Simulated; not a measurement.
## Angle-resolved view of bilayer T-CdI2

How far below the vacuum do the levels of bilayer T-CdI2 lie, and where along the normal do they sit?

Calculated with an electronic-structure code; DFT, PBEsol, plane-wave PAW, default files, scalar-relativistic, in the first sound run; inputs show where later runs differ.

Report form: the programs' logs are mostly left out.

### Step 1. The structure

The cell holds 6 atoms: 4 I and 2 Cd. Cell: a = 4.244 Å, b = 4.244 Å, c = 25.278 Å, α = 90.0°, β = 90.0°, γ = 120.0°. It derives from CdI2. How the cell was made: sheets cut from a layered crystal; 2 sheets. Regions: L1, 1 atom (1 I); L2, 1 atom (1 Cd); L3, 1 atom (1 I); rest, 3 atoms (2 I and 1 Cd). Vacuum lies along c.

### Step 2. Relaxation

Levels and vacuum steps follow bond lengths, so the atoms are relaxed first. A dispersion term is on, which sets the spacing of the sheets.

The input, input.yaml:

```yaml
crystal:
  lattice:
    - [4.244, 0.0, 0.0]
    - [-2.122, 3.675411814, 0.0]
    - [0.0, 0.0, 25.2775256]
  atoms:
    - { symbol: I, position: [0.333333333, 0.666666667, 0.703293743] }
    - { symbol: Cd, position: [0.0, 0.0, 0.635673881] }
    - { symbol: I, position: [0.666666667, 0.333333333, 0.568054019] }
    - { symbol: I, position: [0.333333333, 0.666666667, 0.431945981] }
    - { symbol: Cd, position: [0.0, 0.0, 0.364326119] }
    - { symbol: I, position: [0.666666667, 0.333333333, 0.296706257] }
kpoints:
  mp_grid: { grid: [6, 6, 1] }
scf:
  occupations: { method: fermi_dirac, width: 0.02 }
  n_extra_bands: 8
hamiltonian:
  xc: pbesol
  pseudopotentials: { kind: paw }
  dispersion: d3bj
output:
  forces: true
  write_potential: true
  volumetric_format: []
relax:
  f_tol: 0.03
  max_steps: 45
```

Command:

```
$ dft run input.yaml --threads 4 --pin off --max-ram 12288MiB --backend cpu --events-out ev --progress --plain --runs-dir out
```

Run time: 11 s. Hardware: 4 threads of Arm Neoverse V1, shared host; peak memory 0.9 GiB.

The steps of the relaxation:

```csv
step,energy less that of the first step (eV),largest force component (eV/Å)
1,0.0000,0.1494
2,-0.0315,0.0379
3,-0.0291,0.1105
4,-0.0338,0.0172
```

Relaxation step 3 was tried and not accepted.

The run keeps the 12 symmetry operations that it works with, so distortions that break them were not tested.

The atoms that moved most (Å):

```csv
atom,dx,dy,dz,length
I6,0.000,0.000,0.227,0.227
I1,0.000,0.000,-0.227,0.227
Cd5,0.000,0.000,0.198,0.198
Cd2,0.000,0.000,-0.198,0.198
I3,0.000,0.000,-0.166,0.166
I4,0.000,0.000,0.166,0.166
```

Final coordinates:

```xyz
6
Lattice="4.2440 0.0000 0.0000 -2.1220 3.6754 0.0000 0.0000 0.0000 25.2775" Properties=species:S:1:pos:R:3
I     0.0000    2.4503   17.5504
Cd    0.0000    0.0000   15.8700
I     2.1220    1.2251   14.1932
I     0.0000    2.4503   11.0843
Cd    0.0000    0.0000    9.4075
I     2.1220    1.2251    7.7272
```

Numbers from this step:

| Item | Value |
| --- | --- |
| free energy | -46102.1840 eV |
| Fermi energy | 1.658 eV |
| symmetry operations | 12 |
| gap on the k-mesh | 2.403 eV |
| ionisation potential, upper face | 6.287 eV |
| upper vacuum level less the lowest empty level (Kohn–Sham affinity) | 3.885 eV |
| ionisation potential, lower face | 6.287 eV |

The relaxation ends 5.6 meV an atom lower, with a largest force component of 0.017 eV/Å.

### Step 3. Layer-resolved bands, DOS and potential

The main run: bands along the zone's path, each state's share in the top and middle regions, the DOS and the planar potential.

The input, input.yaml:

```yaml
crystal:
  lattice:
    - [4.2440000002, 0.0, 0.0]
    - [-2.1220000001, 3.6754118138, 0.0]
    - [0.0, 0.0, 25.2775256]
  atoms:
    - { symbol: I, position: [0.3333333333, 0.6666666667, 0.6943067769] }
    - { symbol: Cd, position: [0.0, 0.0, 0.6278310515] }
    - { symbol: I, position: [0.6666666667, 0.3333333333, 0.5614941576] }
    - { symbol: I, position: [0.3333333333, 0.6666666667, 0.4385058424] }
    - { symbol: Cd, position: [0.0, 0.0, 0.3721689485] }
    - { symbol: I, position: [0.6666666667, 0.3333333333, 0.3056932231] }
kpoints:
  mp_grid: { grid: [6, 6, 1] }
scf:
  occupations: { method: fermi_dirac, width: 0.02 }
  n_extra_bands: 12
hamiltonian:
  xc: pbesol
  pseudopotentials: { kind: paw }
output:
  forces: true
  write_potential: true
  volumetric_format: []
  efg: { contact_densities: true }
  dos:
    projected: true
    de: 0.05
    e_range: [-30, 12]
    method: { smearing: { sigma: 0.12, scheme: gaussian } }
  eigenstates:
    kpoints:
      - [0.33333333, 0.33333333, 0.0]
      - [0.31666667, 0.31666667, 0.0]
      - [0.3, 0.3, 0.0]
      - [0.28333333, 0.28333333, 0.0]
      - [0.26666667, 0.26666667, 0.0]
      - [0.25, 0.25, 0.0]
      # [... 40 more points ...]
      - [0.36666667, 0.26666667, 0.0]
      - [0.35, 0.3, 0.0]
    e_range: [-8.0, 6.0]
    unfold:
      supercell_matrix: [[1, 0, 0], [0, 1, 0], [0, 0, 1]]
      layers:
        axis: 3
        edges: [0.14745, 0.405337, 0.405437, 0.594562, 0.594662, 0.85255]
```

Wall time 22 s (4 threads); peak memory 1.2 GiB; 84 s of CPU time.

This step gave:

```
free energy                                    : -46100.5918 eV
zero of energy                                 : valence-band maximum
share of occupied states in no projected shell : 0.0097 of the occupied states in the window
```

A(k,E), total over k along the path and E. Zero: valence-band maximum.

Ten even steps from '_' (0.0 eV⁻¹) to '@' (10.6 eV⁻¹), each cell a mean:
```
--::::--==--::::++==--......--==++======------::------==----
::::::::::====--..::==**##**++--::::..__..::::::::::::::::::
______________::----__________....::::::::..____..::..______
__________________..::..__..::::..________..::::..__________
______________________..::..________________________________
..........::::::::::..........::::....__________________....
..........__________..........____......::........::::::....
__________________________________________........__________
____________________________________________________________
____________________________________________________________
____________________________________________________________
::::::::::::::--==++**%%@@%%**======--======------::::::::::
::::::::::========++++==::--++##**==::::..::::::::----::::::
__..::::--::::--==--..........::----==========----::..______
----------------..________________::::......::::::--==------
++++----::::..______________________..::::....____....--==++
______________........................__................____
::::::::::::::........................::::::::::::::::::::::
____________________________________________________________
____________________________________________________________
____________________________________________________________
____________________________________________________________
```
Columns: k along the path (Å⁻¹) from 0 to 2.34; rows upwards: E (eV) from -6.49 to 6.79.

A(k,E), top over k along the path and E. Zero: valence-band maximum.

Ten even steps from '_' (0.00 eV⁻¹) to '@' (3.19 eV⁻¹), each cell a mean:
```
------====--::--++==--::..::--==**++++++====----==========--
----------==++==::::++##@@##**==----....::----------::------
______________::==--__________..::::::::::..____..::..______
__________________..::..__..::::..________..::::..__________
______________________..::..________________________________
..........::------::..........::::::..__________________....
..........__________............__....::::........::--::....
__________________________________________....::..__________
____________________________________________________________
____________________________________________________________
____________________________________________________________
::::::::::::::::==++**%%@@%%**==--------====------::::::::::
--::::::::==++++==++++--::::++##**==--::::::::::::----------
__..::----::::--++--..........::--==============--::::______
--------------::__________________::::..........::--====----
++++--::::..________________________..::::....____....--==++
____________........::::::::::........__......::........____
::::::----::::........................::--::--::::::::--::::
____________________________________________________________
____________________________________________________________
____________________________________________________________
____________________________________________________________
```
Columns: k along the path (Å⁻¹) from 0 to 2.34; rows upwards: E (eV) from -6.49 to 6.79.

A(k,E), middle over k along the path and E. Zero: valence-band maximum.

Ten even steps from '_' (0.00 eV⁻¹) to '@' (4.24 eV⁻¹), each cell a mean:
```
......::----....::::....____..::::::::--::::::::::::--==::..
..::......::--::__....------::......____..::::::::::..::....
______________..--::____________....::::....____..::..______
__________________..::..__..::::__________..::::..__________
______________________..::..________________________________
____........::::::..................____________________..__
........____________....__....______........______..::......
__________________________________________........__________
____________________________________________________________
____________________________________________________________
____________________________________________________________
::::--::::--::--++****%%@@%%##++============--------::::::::
::....::::--====--==++++--==******==::......::::::::::::::::
____..::------::====..........--::--========------....______
--------::::----..______________..::........::::::--==------
++++------::..______________________..::::....____....--==++
______________................__....____................____
::::::::::::....__..............__....::::::::::::::::::::::
____________________________________________________________
____________________________________________________________
____________________________________________________________
____________________________________________________________
```
Columns: k along the path (Å⁻¹) from 0 to 2.34; rows upwards: E (eV) from -6.49 to 6.79.

Peaks of A(k,E) at the labelled points: for each region the eleven nearest the zero at most, each over 6 % of that point's highest, and the highest may be left out; weight and spread sum the levels within three half widths or 0.3 eV, so near peaks share levels. Peaks of the spectral function, the first 40 of 99 rows:

```csv
point,weight on,E (eV),A (1/eV),weight near the peak,rms spread of levels (eV)
K,total,-3.95,7.21,2,0.067
K,total,-3.83,7.038,2,0.067
K,total,-2.73,13.07,2,0
K,total,-2.31,18.87,3,0.008
K,total,-2.01,6.874,2,0.149
K,total,-0.93,12.86,2,0
K,total,-0.31,12.81,2,0
K,total,2.85,6.418,1,0
K,total,3.43,6.415,1,0
K,total,5.83,12.39,2,0
K,total,6.67,12.59,2,0
K,top,-3.95,2.248,0.661,0.067
K,top,-3.83,2.449,0.661,0.067
K,top,-2.73,3.355,0.509,0
K,top,-2.31,6.41,1.024,0.008
K,top,-2.01,1.874,0.558,0.149
K,top,-0.93,4.489,0.699,0
K,top,-0.31,3.561,0.555,0
K,top,2.85,2.121,0.33,0
K,top,3.43,2.255,0.352,0
K,top,5.83,4.446,0.717,0
K,top,6.67,4.777,0.759,0
K,middle,-3.95,2.711,0.677,0.066
K,middle,-3.83,2.136,0.677,0.066
K,middle,-2.73,6.358,0.981,0
K,middle,-2.31,6.047,0.951,0.009
K,middle,-2.01,3.122,0.883,0.149
K,middle,-0.93,3.877,0.6,0
K,middle,-0.31,5.676,0.889,0
K,middle,2.85,2.173,0.339,0
K,middle,3.43,1.903,0.296,0
K,middle,5.83,3.487,0.563,0
K,middle,6.67,3.004,0.477,0
Γ,total,-3.71,6.374,1,0
Γ,total,-3.15,6.284,1,0
Γ,total,-1.29,6.487,1,0
Γ,total,-0.49,15.39,5,0.067
Γ,total,-0.35,21.49,7,0.135
Γ,total,-0.13,16.06,7,0.141
Γ,total,-0.03,15.51,4,0.056
```

The DOS has structure finer than the step of the table below, so its rows give means over 1 eV, whole bins alone (the curve runs from -14.0 to 6.99 eV). Peaks (eV: height): total -11.5: 20.7, -7.3: 56.9, -0.3: 12.2, 6.7: 10.7; I 5p -1.9: 6.94, -1.4: 7.28, -0.7: 9.86, -0.3: 11.8; Cd 4d -7.3: 55.5; I 5s -11.5: 19.7; Cd 5s -11.9: 0.395, -3.9: 2.64, 3.0: 2.56, 3.4: 2.41.

* holds the states left over by the projection beside any projected weight of its own. DOS against E, zero at the valence-band maximum; means over each step; values in states/eV/cell:

```csv
E (eV),total,I 5p,Cd 4d,I 5s,Cd 5s,Cd 5p*
-13,3.1e-4,0,0,2.6e-4,5.1e-5,0
-12,4.81,0.0400,0.0916,4.43,0.233,0.00710
-11,3.19,0.0153,0.107,3.05,0.0198,0.00595
-10,0,0,0,0,0,0
-9,0,0,0,0,0,0
-8,3.85,0.103,3.72,0.0152,0.00165,0.00389
-7,16.2,0.261,15.7,0.171,0.00967,0.0113
-6,0,0,0,0,0,0
-5,0,0,0,0,0,0
-4,3.32,2.01,0.0452,0.119,1.12,0.0204
-3,2.92,2.55,0.0286,0.0678,0.205,0.0761
-2,5.39,5.08,0.0494,0.0222,0.0478,0.187
-1,7.24,6.92,0.113,0.0158,0.0246,0.172
0,5.13,4.95,0.126,0.00317,0.00962,0.0366
1,0,0,0,0,0,0
2,0.190,0.0658,3.2e-4,0.00252,0.104,0.0179
3,3.56,1.33,0.00343,0.0695,1.79,0.368
4,0.354,0.0947,1.8e-4,0.00944,0.125,0.125
5,1.98,0.0537,2.2e-4,0.00596,0.0513,1.86
6,7.06,0.166,0.00120,0.00643,0.0577,6.82
```

This run's widths, added to any smearing of the DOS itself: Gaussian 0.3 eV, Lorentzian 0.05 eV. Intensity against binding energy, zero at the valence-band maximum; values in % of the maximum within 13 eV:

```csv
binding energy (eV),21.2 eV,60 eV,1486.7 eV,8047.8 eV,9251.7 eV
-1.0,0.266,0.0128,0.0482,0.194,0.179
-0.5,0.806,0.0289,0.137,0.577,0.534
0.0,25.9,0.754,4.23,18.4,17.0
0.5,42.1,1.19,6.83,29.8,27.6
1.0,31.4,0.812,4.97,22.0,20.4
1.5,30.9,0.642,4.82,22.0,20.4
2.0,27.7,0.601,4.35,19.7,18.3
2.5,17.0,0.398,2.71,12.2,11.3
3.0,14.2,0.330,2.33,10.7,9.96
3.5,12.1,0.381,2.56,13.3,12.7
4.0,12.3,0.442,2.63,13.3,12.6
4.5,0.455,0.0621,0.131,0.455,0.425
5.0,0.210,0.0766,0.0996,0.199,0.179
5.5,0.201,0.120,0.135,0.189,0.164
6.0,0.283,0.227,0.237,0.263,0.222
6.5,0.659,0.617,0.626,0.600,0.493
7.0,16.5,16.5,16.6,15.0,12.2
7.5,79.9,79.5,79.5,69.6,56.0
8.0,1.94,1.90,1.90,1.72,1.39
8.5,0.370,0.351,0.359,0.372,0.312
9.0,0.176,0.161,0.172,0.225,0.197
9.5,0.106,0.0940,0.109,0.203,0.187
10.0,0.0724,0.0638,0.0885,0.261,0.250
10.5,-,0.0516,0.106,0.506,0.498
11.0,-,0.120,0.576,4.00,3.99
11.5,-,2.13,13.4,98.0,98.0
12.0,-,0.311,2.89,22.2,22.2
12.5,-,0.0341,0.189,1.34,1.34
13.0,-,0.0177,0.0490,0.279,0.277
13.5,-,0.0134,0.0298,0.149,0.147
14.0,-,-,-,-,-
```

Maxima picked by a test of local sharpness, so broad peaks and shoulders can be missing; peaks within 0.45 eV of a curve's cut are left out. Valence peaks, by row:

```csv
photon energy (eV),binding energy (eV),height (% of the maximum within 13 eV),main shell,its share (%)
21.2,7.389,100,Cd 4d,96.5
21.2,3.789,17.5,I 5p,98.43
21.2,2.739,16.84,I 5p,99.06
21.2,1.889,29.21,I 5p,99.22
21.2,1.439,31.63,I 5p,99.29
21.2,0.6895,43.28,I 5p,98.78
21.2,0.2895,47.12,I 5p,98.67
60,7.389,100,Cd 4d,99.92
1487,11.49,13.66,I 5s,91.13
1487,7.389,100,Cd 4d,99.15
1487,1.439,4.928,I 5p,95.94
1487,0.2895,7.679,I 5p,91.72
8048,11.49,100,I 5s,98.32
8048,7.389,87.58,Cd 4d,94.31
8048,3.789,19.17,I 5p,63.34
8048,1.439,22.44,I 5p,97.77
8048,0.6895,30.48,I 5p,97.74
8048,0.2895,33.4,I 5p,98
9252,11.49,100,I 5s,98.53
9252,7.389,70.54,Cd 4d,93.18
9252,3.789,18.22,I 5p,61.76
9252,1.439,20.8,I 5p,97.76
9252,0.6895,28.21,I 5p,97.87
9252,0.2895,30.9,I 5p,98.18
```

(Continued in part 2 of 2.)

[Logs are printed without paths, hosts, clocks, repeated set-up lines and the standing remarks that a program may print on its own settings, such as how far it seeks lower states.]

[Hosts, paths, dates, database ids (printed as entryN), source tags and the programs' standing remarks are cut or masked in the printed files.]

[Maps of the electrostatic potential energy from the program leave out the sawtooth potential of an applied field or a dipole correction, so their vacuum need not be flat; work functions include it.]
